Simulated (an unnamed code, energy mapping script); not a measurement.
# Fe2As: energy mapping under PBE

Wanted: the magnetic order of Fe2As, its couplings and an estimate of its ordering temperature, by PBE.

Method: PBE; plane waves, collinear spin, no spin–orbit coupling, in the unnamed code.

The database entry behind the starting cell is an old determination (1935), so it need not match the best structure at ambient conditions.

In doubt: warnings of the run leave room for a lower electronic state (steps 3, 4), so energies may not be the lowest and differences between runs may mislead.

### 1. Starting point

It takes space group P4/nmm (No. 129, tetragonal). The conventional cell has a = 3.627 Å, b = 3.627 Å, c = 5.973 Å, α = 90.00°, β = 90.00°, γ = 90.00°. Fe has 4 As at 2.41 Å and 8 Fe at 2.56 to 2.68 Å nearest. Nearest to Fe lie 5 As at 2.42 to 2.59 Å and 4 Fe at 2.68 Å. Nearest to As lie 9 Fe at 2.41 to 2.59 Å. Farther neighbours are not listed.

Coordinates:

```cif
data_structure
_symmetry_space_group_name_H-M 'P4/nmm:1'
_symmetry_Int_Tables_number 129
_cell_length_a 3.6270
_cell_length_b 3.6270
_cell_length_c 5.9730
_cell_angle_alpha 90.000
_cell_angle_beta 90.000
_cell_angle_gamma 90.000
_cell_volume 78.58
loop_
_atom_site_label
_atom_site_type_symbol
_atom_site_symmetry_multiplicity
_atom_site_Wyckoff_symbol
_atom_site_fract_x
_atom_site_fract_y
_atom_site_fract_z
_atom_site_occupancy
Fe1 Fe 2 a 0.00000 0.00000 0.00000 1
Fe2 Fe 2 c 0.00000 0.50000 0.33000 1
As1 As 2 c 0.00000 0.50000 0.73500 1
```

No correction acts on the open shell here, which makes this the cheap baseline.

### 2. Order 1: parallel, cell A of 6 atoms

The parallel order is the zero of energy for this cell and mesh.

The input, input.yaml:

```yaml
crystal:
  lattice:
    - [3.627, 0.0, 0.0]
    - [0.0, 3.627, 0.0]
    - [0.0, 0.0, 5.973]
  atoms:
    - { symbol: Fe, position: [0.0, 0.0, 0.0], spin: 2.8 }
    - { symbol: Fe, position: [0.5, 0.5, 0.0], spin: 2.8 }
    - { symbol: Fe, position: [0.0, 0.5, 0.33], spin: 2.8 }
    - { symbol: Fe, position: [0.5, 0.0, 0.67], spin: 2.8 }
    - { symbol: As, position: [0.0, 0.5, 0.735] }
    - { symbol: As, position: [0.5, 0.0, 0.265] }
magnetization:
  spin_polarized: true
kpoints:
  mp_grid: { grid: [12, 12, 8] }
hamiltonian:
  xc: pbe
scf:
  occupations: { method: fermi_dirac, width: 0.1 }
output:
  eigenvalues: true
```

Run with:

```console
dft run input.yaml --threads 8 --pin off --max-ram 61440MiB --backend cuda --events-out ev --progress --plain --runs-dir out
```

Numbers of over 12 decimals in the logs are rounded to 6 here.

The program printed:

```text
Engine: dft, aarch64-unknown-linux-gnu
Pseudopotentials: kind: paw
Pseudopotential: Fe, paw, valence charge 16, recommended cutoff 420 eV (normal), Fe.paw
Pseudopotential: As, paw, valence charge 15, recommended cutoff 420 eV (normal), As.paw
Functional definition: PBE
  parameter kappa = 0.804
  parameter beta = 0.066725
  exchange = pbe_x(kappa = kappa, mu = beta*pi^2/3)
  correlation = pbe_c(beta = beta)
device memory: the entry about to start is reckoned to put 14.6 GiB on a device that reports 182.5 GiB free
GPU FFT provider: cuFFT
GPU libraries: cuBLAS 13.8.1, cuFFT 12.4.0, cuSOLVER 12.3.2
GPU matrix products: emulated (plane waves: as basis.precision tells), large ones in fixed point in workspaces of 1.00 GiB
Crystal: 6 atoms, lattice volume = 78.576 Å³
Basis set: ecut = 420 eV, 1523 PW (Γ)
Bands: 64, of which v1, the nominal top of the filled ones, is band 47 counted from 1 (46 counted from 0)
Symmetry: 16 space group operations
Space group: P4/nmm (ITA 129), of the structure as read, at distance tolerance 4.3e-5 Å
Magnetic group: BNS 129.411 (UNI 1071), of the structure as read, at distance tolerance 4.3e-5 Å
k-points: 140 of 1152
Non-local potential: Fe, projectors of the file, l = 0: 3, l = 1: 2, l = 2: 3, l = 3: 1
Non-local potential: As, projectors of the file, l = 0: 2, l = 1: 2, l = 2: 3, l = 3: 1
PAW form: soft (Blöchl's): semilocal exchange-correlation on the pseudo side does not see the compensation charge
PAW one-centre angular grid: Fe, 590 points (default); XC on 64 Gauss nodes
PAW one-centre angular grid: As, 590 points (default); XC on 64 Gauss nodes
Initial density: superposition of atomic densities (chi_scale 0.1, normalization cell)
Starting moments: Σ|m| = 11.2 μB on 4 of 6 sites
Initial wavefunctions: pseudopotential atomic-orbital guess
GPU buffer pool allocated for 25000 grid points (all kernels)
GPU transforms: local potential and band sums: pruned to the plane-wave sphere, on 25×25×40
Functional: x = pbe(κ = 0.804, μ = 0.219515), c = pbe(β = 0.066725)
SCF iter   1: F=—  HF=-27631.922083 eV  |F-HF|=—  |Δ(HF+E_count)|=         —  Δρ=9.95e-2 (↑9.95e-2 ↓6.95e-2)  dr2=3.07e0  dr2_m=4.62e0  M=7.782 μB ∫|m|=8.298 μB  β_m=0.30  ethr=3.10e-3  ⟨swp⟩=5.3  Hψ=57903  notcnv=0  defer=59
Mixer restart at iter 1: flushing history
preconditioner: auto → Kerker (q_TF=auto, 2.811 Å⁻¹)  [metal: Δε(μ)=0.000 eV  Ē_g=8.573 eV  σ=0.100 eV  W_gap=0.00  n_scr=36 (ndim 8)  ℏωp=27.1 eV  f_vac=0.000  D(μ)=7.50/eV (n_scr^D=106)]
spin=Collinear: Kerker preconditioning applied to the charge; magnetization (m = ρ↑ − ρ↓) channel mixes plain (no charge-response kernel on spin).
SCF iter   2: F=—  HF=-27631.923947 eV  |F-HF|=—  |Δ(HF+E_count)|=   1.86e-3  Δρ=6.08e-2 (↑5.77e-2 ↓6.08e-2)  dr2=2.27e0  dr2_m=2.38e0  M=7.667 μB ∫|m|=8.248 μB  β_m=0.59  ethr=3.10e-3  ⟨swp⟩=2.0  Hψ=23593  notcnv=0  defer=924
SCF iter   3: F=—  HF=-27634.702969 eV  |F-HF|=—  |Δ(HF+E_count)|=    2.78e0  Δρ=3.71e-2 (↑3.71e-2 ↓2.82e-2)  dr2=1.20e0  dr2_m=6.82e-1  M=6.858 μB ∫|m|=7.539 μB  β_m=0.78  ethr=2.41e-3  ⟨swp⟩=3.0  Hψ=28212  notcnv=0  defer=924
SCF iter   4: F=—  HF=-27634.633171 eV  |F-HF|=—  |Δ(HF+E_count)|=   6.98e-2  Δρ=1.42e-2 (↑1.42e-2 ↓7.14e-3)  dr2=5.94e-1  dr2_m=2.91e-2  M=6.537 μB ∫|m|=7.220 μB  β_m=0.80  ethr=1.27e-3  ⟨swp⟩=2.9  Hψ=29183  notcnv=0  defer=1120
SCF iter   5: F=—  HF=-27634.578951 eV  |F-HF|=—  |Δ(HF+E_count)|=   5.42e-2  Δρ=2.13e-2 (↑7.51e-3 ↓2.13e-2)  dr2=4.81e-1  dr2_m=5.04e-2  M=6.589 μB ∫|m|=7.224 μB  β_m=0.66  ethr=6.32e-4  ⟨swp⟩=2.6  Hψ=26037  notcnv=0  defer=1121
SCF iter   6: F=—  HF=-27634.604681 eV  |F-HF|=—  |Δ(HF+E_count)|=   2.57e-2  Δρ=9.54e-3 (↑3.18e-3 ↓9.54e-3)  dr2=7.25e-2  dr2_m=1.77e-2  M=6.622 μB ∫|m|=7.260 μB  β_m=0.83  ethr=5.12e-4  ⟨swp⟩=2.2  Hψ=26180  notcnv=0  defer=1064
SCF iter   7: F=—  HF=-27634.604192 eV  |F-HF|=—  |Δ(HF+E_count)|=         —  Δρ=4.94e-3 (↑1.68e-3 ↓4.94e-3)  dr2=3.64e-2  dr2_m=2.63e-3  M=6.693 μB ∫|m|=7.357 μB  β_m=0.83  ethr=7.71e-5  ⟨swp⟩=2.0  Hψ=29526  notcnv=0  defer=1064
Mixer restart at iter 7: flushing history
SCF iter   8: F=—  HF=-27634.615097 eV  |F-HF|=—  |Δ(HF+E_count)|=   1.09e-2  Δρ=2.87e-3 (↑2.87e-3 ↓1.25e-3)  dr2=7.40e-3  dr2_m=2.00e-3  M=6.653 μB ∫|m|=7.313 μB  β_m=0.82  ethr=3.88e-5  ⟨swp⟩=2.1  Hψ=34981  notcnv=0  defer=1008
[...]
SCF iter  11: F=—  HF=-27634.610043 eV  |F-HF|=—  |Δ(HF+E_count)|=   9.77e-4  Δρ=6.69e-4 (↑6.69e-4 ↓4.62e-4)  dr2=4.81e-4  dr2_m=7.38e-5  M=6.651 μB ∫|m|=7.308 μB  β_m=0.80  ethr=2.32e-6  ⟨swp⟩=2.4  Hψ=30842  notcnv=0  defer=1008
SCF iter  12: F=—  HF=-27634.610001 eV  |F-HF|=—  |Δ(HF+E_count)|=   4.19e-5  Δρ=5.77e-4 (↑1.32e-4 ↓5.77e-4)  dr2=2.61e-4  dr2_m=6.86e-5  M=6.656 μB ∫|m|=7.313 μB  β_m=0.90  ethr=5.12e-7  ⟨swp⟩=2.0  Hψ=29612  notcnv=0  defer=1008
SCF iter  13: F=—  HF=-27634.610039 eV  |F-HF|=—  |Δ(HF+E_count)|=   3.79e-5  Δρ=2.30e-4 (↑2.30e-4 ↓1.13e-4)  dr2=7.79e-5  dr2_m=3.35e-6  M=6.656 μB ∫|m|=7.313 μB  β_m=0.76  ethr=2.78e-7  ⟨swp⟩=2.0  Hψ=28547  notcnv=0  defer=1008
SCF iter  14: F=—  HF=-27634.609992 eV  |F-HF|=—  |Δ(HF+E_count)|=   4.69e-5  Δρ=1.32e-4 (↑7.08e-5 ↓1.32e-4)  dr2=3.18e-5  dr2_m=8.38e-7  M=6.656 μB ∫|m|=7.314 μB  β_m=0.77  ethr=8.29e-8  ⟨swp⟩=2.3  Hψ=25287  notcnv=0  defer=1008
SCF iter  15: F=—  HF=-27634.609989 eV  |F-HF|=—  |Δ(HF+E_count)|=   3.27e-6  Δρ=4.99e-5 (↑1.22e-5 ↓4.99e-5)  dr2=2.88e-6  dr2_m=3.51e-7  M=6.657 μB ∫|m|=7.315 μB  β_m=0.89  ethr=3.38e-8  ⟨swp⟩=1.5  Hψ=21793  notcnv=0  defer=1008
SCF iter  16: F=—  HF=-27634.609989 eV  |F-HF|=—  |Δ(HF+E_count)|=   1.41e-7  Δρ=1.20e-5 (↑1.07e-5 ↓1.20e-5)  dr2=1.52e-7  dr2_m=5.71e-8  M=6.657 μB ∫|m|=7.315 μB  β_m=0.90  ethr=3.07e-9  ⟨swp⟩=1.8  Hψ=20654  notcnv=0  defer=1008
SCF iter  17: F=—  HF=-27634.609989 eV  |F-HF|=—  |Δ(HF+E_count)|=  2.98e-10  Δρ=2.24e-6 (↑2.24e-6 ↓1.42e-6)  dr2=5.47e-9  dr2_m=1.70e-9  M=6.657 μB ∫|m|=7.315 μB  β_m=0.95  ethr=1.62e-10  ⟨swp⟩=2.0  Hψ=22633  notcnv=0  defer=1008
iter 18 met the thresholds in force, and the SCF goes on: an eigenvalue changes by 1.29 meV, over its tolerance of 0.50 meV (output.eigenvalues, Limitations)
SCF iter  18: F=-27634.609989 eV  HF=-27634.609989 eV  |F-HF|=9.06e-8  |Δ(HF+E_count)|=   3.96e-9  Δρ=6.38e-6 (↑2.88e-6 ↓6.38e-6)  dr2=9.30e-8  dr2_m=2.60e-9  M=6.657 μB ∫|m|=7.315 μB  β_m=0.86  ethr=5.82e-12  ⟨swp⟩=7.7  Hψ=63678  notcnv=0
SCF iter  19: F=-27634.609989 eV  HF=-27634.609989 eV  |F-HF|=1.03e-8  |Δ(HF+E_count)|=   2.44e-9  Δρ=2.83e-6 (↑4.79e-7 ↓2.83e-6)  dr2=1.12e-8  dr2_m=1.02e-9  M=6.657 μB ∫|m|=7.315 μB  ethr=5.82e-12  ⟨swp⟩=1.0  Hψ=40092  notcnv=0
SCF 1 converged in 19 iterations: F = -27634.609989 eV  dr2 = 1.12e-8
  greatest PAW one-centre occupation: 1.003 electrons in one spin orbital (limit 2), on the Fe atom at site 3 (counted from 0), in its partial waves of l = 1
SCF converged after 19 iterations
an eigenvalue changed by more than its tolerance at an iteration that met the thresholds in force, so the SCF went on 1 time: the last check found none over its tolerance
Magnetization: 6.6569 μB (50.3284 up, 43.6716 down)
Absolute magnetization: 7.3153 μB (∫|ρ↑−ρ↓|, with the PAW one-centre terms)
Spin contamination: 0.1746 ħ² per cell (⟨S²⟩ above its minimum at these occupations)
Per-site moments (μB) at R_I (Å): [(1.086233, 0.992933), (1.086233, 0.992933), (2.318258, 0.9978643125), (2.318258, 0.997864), (-0.053817, 0.992933), (-0.053817, 0.992933)]
Free energy (F): -27634.609989 eV
Harris-Foulkes:  -27634.609989 eV  (|F-HF|=1.03e-8)
Internal energy: -27634.392853 eV  (E = F + TS)
E sigma→0 (E₀):  -27634.501421 eV
Entropy (-TS):   -0.217136 eV (-36.189 meV/atom)
Fermi energy:    17.313704 eV
--- Per-component energies (eV) ---
  E_band       = -1217.969051
  E_kinetic    = 1617.408970
  E_local      = -11885.434047  (includes V_loc(G=0)·N_el)
  E_nonlocal   = -456.721536
  E_hartree    = 5509.607943
  E_xc         = -630.648463
  E_vxc        = -767.099908  (∫ρ·V_xc dr)
  E_paw        = -9144.044003  (= ΣΔE_a)
  E_vpaw       = -745.342589  (= ΣTr[D̂ρ^β])
  E_aug_tail   = 0.003530  (compensation charges beyond the density's cutoff)
  E_ewald      = -12644.565247
  E_smearing   = -0.217136  (= −TS)
  E_closure    = 0.000000  (closes the sum)
  Σ components = -27634.609989   (vs F -27634.609989, Δ=0.00e0)
--- Band table (eV; the first three rows and the last of 280) ---
  k-point 0 ↑: bands = [... 43 lower, 15.6900, 15.9717, 15.9717, 16.5556, 16.6142, 16.6142, 16.7902, 17.7946, ... 13 higher]
  k-point 1 ↑: bands = [... 43 lower, 15.6450, 15.9021, 15.9021, 16.5672, 16.7666, 16.7666, 16.7901, 17.7946, ... 13 higher]
  k-point 2 ↑: bands = [... 43 lower, 15.5172, 15.7667, 15.7667, 16.5940, 16.7897, 17.1159, 17.1159, 17.7946, ... 13 higher]
  k-point 139 ↓: bands = [... 43 lower, 17.1501, 17.4169, 17.4169, 18.0374, 18.0374, 18.2020, 18.2020, 18.3760, ... 13 higher]
```

Wall time 8 s (1 × NVIDIA GB200 with 8 threads of Arm Neoverse V2, shared host); peak memory 1.3 GiB; 32 s of CPU time.

In the SCF lines HF is the Harris–Foulkes energy and dr2 the Hartree energy of the density residual, in eV; the loop may stop once dr2 is under the threshold and the program's other checks hold. Hψ counts applications of the Hamiltonian.

Spin moment in the sphere by atom:

```
atom  spin moment in the sphere (μB)
 Fe1                            1.09
 Fe2                            1.09
 Fe3                            2.32
 Fe4                            2.32
 As5                           -0.05
 As6                           -0.05
```

The run ends ferromagnetic.

### 3. Compensated +−+− start in cell A (6 atoms)

This order reverses 2 of the 2 neighbours at 2.56 Å and 2 of the 4 neighbours at 2.68 Å, counted for an average magnetic atom.

input.yaml, the sections that differ from step 2:

```yaml
crystal:
  lattice:
    - [3.627, 0.0, 0.0]
    - [0.0, 3.627, 0.0]
    - [0.0, 0.0, 5.973]
  atoms:
    - { symbol: Fe, position: [0.0, 0.0, 0.0], spin: 2.8 }
    - { symbol: Fe, position: [0.5, 0.5, 0.0], spin: -2.8 }
    - { symbol: Fe, position: [0.0, 0.5, 0.33], spin: 2.8 }
    - { symbol: Fe, position: [0.5, 0.0, 0.67], spin: -2.8 }
    - { symbol: As, position: [0.0, 0.5, 0.735] }
    - { symbol: As, position: [0.5, 0.0, 0.265] }
# magnetization, kpoints, hamiltonian, scf, output: as in step 2
```

The program printed:

```text
[...]
Crystal: 6 atoms, lattice volume = 78.576 Å³
Basis set: ecut = 420 eV, 1523 PW (Γ)
Bands: 64, of which v1, the nominal top of the filled ones, is band 47 counted from 1 (46 counted from 0)
Symmetry: 4 space group operations
[...]
k-points: 245 of 1152 (time reversal used)
[...]
Starting moments: Σ|m| = 11.2 μB on 4 of 6 sites
Starting magnetic order: antiferromagnet; an inversion exchanges its spin sublattices: spin-degenerate at every k-point
[...]
SCF iter   1: F=—  HF=-27631.609248 eV  |F-HF|=—  |Δ(HF+E_count)|=         —  Δρ=8.13e-2 (↑8.13e-2 ↓8.13e-2)  dr2=3.40e0  dr2_m=4.08e0  M=0.000 μB ∫|m|=8.459 μB  β_m=0.30  ethr=3.10e-3  ⟨swp⟩=5.0  Hψ=102032  notcnv=0  defer=119
[...]
SCF iter   2: F=—  HF=-27631.608191 eV  |F-HF|=—  |Δ(HF+E_count)|=   1.06e-3  Δρ=5.58e-2 (↑5.58e-2 ↓5.58e-2)  dr2=2.50e0  dr2_m=2.07e0  M=0.000 μB ∫|m|=8.459 μB  β_m=0.58  ethr=3.10e-3  ⟨swp⟩=2.0  Hψ=41124  notcnv=0  defer=1774
[...]
SCF iter  10: F=—  HF=-27634.213710 eV  |F-HF|=—  |Δ(HF+E_count)|=         —  Δρ=7.56e-3 (↑5.67e-3 ↓7.56e-3)  dr2=4.00e-3  dr2_m=3.11e-2  M=0.233 μB ∫|m|=6.247 μB  β_m=0.96  ethr=2.80e-6  ⟨swp⟩=1.0  Hψ=31360  notcnv=0  defer=1712
[...]
SCF iter  11: F=—  HF=-27634.331521 eV  |F-HF|=—  |Δ(HF+E_count)|=         —  Δρ=3.47e-2 (↑3.47e-2 ↓3.26e-2)  dr2=7.64e-3  dr2_m=8.12e-1  M=1.256 μB ∫|m|=6.219 μB  β_m=0.96  ethr=2.80e-6  ⟨swp⟩=2.0  Hψ=58775  notcnv=0  defer=1712
[...]
SCF iter  30: F=-27634.381314 eV  HF=-27634.381314 eV  |F-HF|=1.53e-8  |Δ(HF+E_count)|=   3.09e-9  Δρ=2.39e-6 (↑2.08e-6 ↓2.39e-6)  dr2=1.61e-8  dr2_m=6.33e-10  M=3.497 μB ∫|m|=8.194 μB  ethr=9.55e-12  ⟨swp⟩=7.2  Hψ=101197  notcnv=0
SCF 1 converged in 30 iterations: F = -27634.381314 eV  dr2 = 1.61e-8
[...]
SCF 2 converged in 22 iterations: F = -27634.609989 eV  dr2 = 1.46e-8
WARN: the run's close named another order or size of the moments than the input gives or it holds, and an SCF from ferromagnetic starting moments (2.80, 2.80, 2.80, 2.80, 0.00, 0.00 Bohr magnetons, atom by atom) closed 228.68 meV lower in free energy than the state that the run had reached: every number and product of the report is of that SCF, unless a later one, a look outside its group or a two-sided probe led on  [...]
SCF converged after 22 iterations
[...]
Magnetization: 6.6569 μB (50.3284 up, 43.6716 down)
Absolute magnetization: 7.3153 μB (∫|ρ↑−ρ↓|, with the PAW one-centre terms)
[...]
Per-site moments (μB) at R_I (Å): [(1.086236, 0.992933), (1.086244, 0.992933), (2.318254, 0.9978643125), (2.318251, 0.997864), (-0.053817, 0.992933), (-0.053817, 0.992933)]
Free energy (F): -27634.609989 eV
[...]
Internal energy: -27634.392853 eV  (E = F + TS)
E sigma→0 (E₀):  -27634.501421 eV
Entropy (-TS):   -0.217136 eV (-36.189 meV/atom)
Fermi energy:    17.313704 eV
[...]
--- Band table (eV; the first three rows and the last of 490) ---
  k-point 0 ↑: bands = [... 43 lower, 15.6900, 15.9717, 15.9717, 16.5556, 16.6142, 16.6142, 16.7902, 17.7946, ... 8 higher]
  k-point 1 ↑: bands = [... 43 lower, 15.6450, 15.9021, 15.9021, 16.5672, 16.7666, 16.7666, 16.7901, 17.7946, ... 8 higher]
  k-point 2 ↑: bands = [... 43 lower, 15.5172, 15.7667, 15.7667, 16.5939, 16.7897, 17.1159, 17.1159, 17.7946, ... 8 higher]
  k-point 244 ↓: bands = [... 43 lower, 17.1501, 17.4169, 17.4169, 18.0374, 18.0374, 18.2020, 18.2020, 18.3760, ... 8 higher]
```

Wall time 24 s (1 × NVIDIA GB200 with 8 threads); peak memory 1.4 GiB; 2.3 min of CPU time.

Spin moment in the sphere by atom:

```csv
atom,spin moment in the sphere (μB)
Fe1,1.09
Fe2,1.09
Fe3,2.32
Fe4,2.32
As5,-0.05
As6,-0.05
```

The run ends ferromagnetic, not as typed: a moment turned or collapsed in the SCF or in the program's search for a lower state.

### 4. Compensated ++−− start in cell A (6 atoms)

This order reverses 0 of the 2 neighbours at 2.56 Å and 4 of the 4 neighbours at 2.68 Å, counted for an average magnetic atom.

input.yaml, the sections that differ from step 3:

```yaml
crystal:
  lattice:
    - [3.627, 0.0, 0.0]
    - [0.0, 3.627, 0.0]
    - [0.0, 0.0, 5.973]
  atoms:
    - { symbol: Fe, position: [0.0, 0.0, 0.0], spin: 2.8 }
    - { symbol: Fe, position: [0.5, 0.5, 0.0], spin: 2.8 }
    - { symbol: Fe, position: [0.0, 0.5, 0.33], spin: -2.8 }
    - { symbol: Fe, position: [0.5, 0.0, 0.67], spin: -2.8 }
    - { symbol: As, position: [0.0, 0.5, 0.735] }
    - { symbol: As, position: [0.5, 0.0, 0.265] }
# magnetization, kpoints, hamiltonian, scf, output: as in step 3
```

The program printed:

```text
[...]
Crystal: 6 atoms, lattice volume = 78.576 Å³
Basis set: ecut = 420 eV, 1523 PW (Γ)
Bands: 64, of which v1, the nominal top of the filled ones, is band 47 counted from 1 (46 counted from 0)
Symmetry: 16 space group operations
[...]
k-points: 140 of 1152
[...]
Starting moments: Σ|m| = 11.2 μB on 4 of 6 sites
[...]
k-point 0 ↑: bands = [... 43 lower, 17.0591, 17.0591, 17.1076, 17.2259, 17.5697, 17.9888, 17.9888, 18.0713, ... 8 higher]
  k-point 1 ↑: bands = [... 43 lower, 16.9705, 16.9705, 17.1357, 17.2200, 17.6449, 18.0713, 18.0938, 18.0938, ... 8 higher]
  k-point 2 ↑: bands = [... 43 lower, 16.7595, 16.9519, 17.1889, 17.1984, 17.7864, 18.0713, 18.3577, 18.3577, ... 8 higher]
  k-point 139 ↓: bands = [... 43 lower, 15.2308, 15.9104, 15.9104, 16.2972, 16.2972, 16.9066, 16.9066, 17.4392, ... 8 higher]
[key lines of the parts left out:]
SCF converged after 19 iterations
Magnetization: -3.7007 μB (45.1496 up, 48.8504 down)
Free energy (F): -27634.464533 eV
Fermi energy:    17.292374 eV
```

Run time: 20 s. Hardware: 1 × NVIDIA GB200 with 8 threads; peak memory 3.4 GiB.

The run ends ferrimagnetic, 41.99 meV a magnetic atom above the parallel order of its cell (energies taken at zero occupation width, not the printed F).

### 5. Uncompensated +−++ start in cell A (6 atoms)

This order reverses 2 of the 2 neighbours at 2.56 Å and 2 of the 4 neighbours at 2.68 Å, counted for an average magnetic atom.

input.yaml, the sections that differ from step 4:

```yaml
crystal:
  lattice:
    - [3.627, 0.0, 0.0]
    - [0.0, 3.627, 0.0]
    - [0.0, 0.0, 5.973]
  atoms:
    - { symbol: Fe, position: [0.0, 0.0, 0.0], spin: 2.8 }
    - { symbol: Fe, position: [0.5, 0.5, 0.0], spin: -2.8 }
    - { symbol: Fe, position: [0.0, 0.5, 0.33], spin: 2.8 }
    - { symbol: Fe, position: [0.5, 0.0, 0.67], spin: 2.8 }
    - { symbol: As, position: [0.0, 0.5, 0.735] }
    - { symbol: As, position: [0.5, 0.0, 0.265] }
# magnetization, kpoints, hamiltonian, scf, output: as in step 4
```

The program printed:

```text
[...]
Crystal: 6 atoms, lattice volume = 78.576 Å³
Basis set: ecut = 420 eV, 1523 PW (Γ)
Bands: 64, of which v1, the nominal top of the filled ones, is band 47 counted from 1 (46 counted from 0)
Symmetry: 8 space group operations
[...]
k-points: 140 of 1152 (time reversal used)
[...]
k-point 0 ↑: bands = [... 43 lower, 15.6900, 15.9717, 15.9717, 16.5556, 16.6142, 16.6142, 16.7902, 17.7946, ... 8 higher]
  k-point 1 ↑: bands = [... 43 lower, 15.6449, 15.9021, 15.9021, 16.5672, 16.7665, 16.7665, 16.7900, 17.7946, ... 8 higher]
  k-point 2 ↑: bands = [... 43 lower, 15.5172, 15.7667, 15.7667, 16.5939, 16.7896, 17.1159, 17.1159, 17.7946, ... 8 higher]
  k-point 139 ↓: bands = [... 43 lower, 17.1501, 17.4170, 17.4170, 18.0374, 18.0374, 18.2020, 18.2020, 18.3760, ... 8 higher]
[key lines of the parts left out:]
SCF converged after 23 iterations
Magnetization: 6.6569 μB (50.3284 up, 43.6716 down)
Free energy (F): -27634.609989 eV
Fermi energy:    17.313705 eV
```

Wall time 8.7 s (1 × NVIDIA GB200 with 8 threads); peak memory 1.4 GiB.

The run ends ferromagnetic, not as typed: a moment turned or collapsed in the SCF or in the program's search for a lower state.

(Part 1 of 2 ends here.)

[Logs and program files are shortened in this print: banners, set-up blocks, solver, clock and traceback lines can be left out without a mark of their own.]

[Logs are printed without paths, hosts, clocks, repeated set-up lines and the standing remarks that a program may print on its own settings, such as how far it seeks lower states.]

[Hosts, paths, dates, database ids (printed as entryN), source tags and the programs' standing remarks are cut or masked in the printed files.]

[Where a cell is said to come from a database of computed structures, the database is the Materials Project.]
